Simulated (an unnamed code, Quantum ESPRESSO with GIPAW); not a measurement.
# C_Q, η_Q and the second-order shift of 17O in SiO2

A plane-wave PAW calculation (PBEsol, the unnamed code) gives this electric field gradient, in 10²¹ V/m² and Cartesian axes, at one O site of SiO2 (atom 4; bridging Si-O-Si, 145°; site symmetry 2):

```
     -3.8847        0.0000        0.0000
      0.0000       -1.4724       -6.8472
      0.0000       -6.8472        5.3571
```

17O has spin 5/2, Q = -0.02558 barn and |γ|/2π = 5.7742 MHz/T. The cell is the R32 form of a database entry, atoms relaxed, static and at 0 K. 

**Task.** Find C_Q, η_Q and ν_Q, and the shift and width of the central transition under fast MAS at 9.4 T and 18.8 T.

1. The tensor is symmetric and traceless. Its eigenvalues, ordered by size, are V_xx = -3.8847, V_yy = -5.7091 and V_zz = 9.5938.

2. η_Q = (V_xx − V_yy)/V_zz = 0.190.

3. C_Q = eQV_zz/h. One unit of 10²¹ V/m² with one barn gives 24.18 MHz, so C_Q = 24.18 × −0.02558 × 9.5938 = -5.934 MHz. A spectrum shows its size, not its sign.

4. ν_Q = 3C_Q/[2I(2I−1)] = 0.890 MHz in size, and P_Q = |C_Q|√(1 + η²/3) = 5.970 MHz.

5. The resonances lie at ν0 = 54.28 and 108.56 MHz, so ν_Q/ν0 is 0.016 at most and second order holds. The centre of gravity moves by δ_Q = −(3/40)(P_Q/ν0)² F × 10⁶ ppm, with F = [I(I+1) − 3/4]/[I²(2I−1)²] = 0.08: -72.6 ppm at 9.4 T and -18.1 ppm at 18.8 T.

6. Summing the second-order term over orientations gives a full width of 164 ppm (8.9 kHz) and 40.9 ppm (4.4 kHz). In ppm both fall as 1/B²: (9.4/18.8)² = 0.250. The spinning rate must pass the static width for this shape to show cleanly.

Measured cost: 2.6 s on 4 threads of Arm Neoverse V2, shared host (unnamed code, SCF and fields at the nuclei, PBEsol, SiO2, 9 atoms, k-mesh 4×4×4, cutoff 420 eV).

[Banner, clock, file and message-heading lines were taken out of the pw.x and gipaw.x logs.]

[Logs are printed without paths, hosts, clocks, repeated set-up lines and the standing remarks that a program may print on its own settings, such as how far it seeks lower states.]

[Hosts, paths, dates, database ids (printed as entryN), source tags and the programs' standing remarks are cut or masked in the printed files.]

[This study's Quantum ESPRESSO runs used a patched development version (8.0dev).]
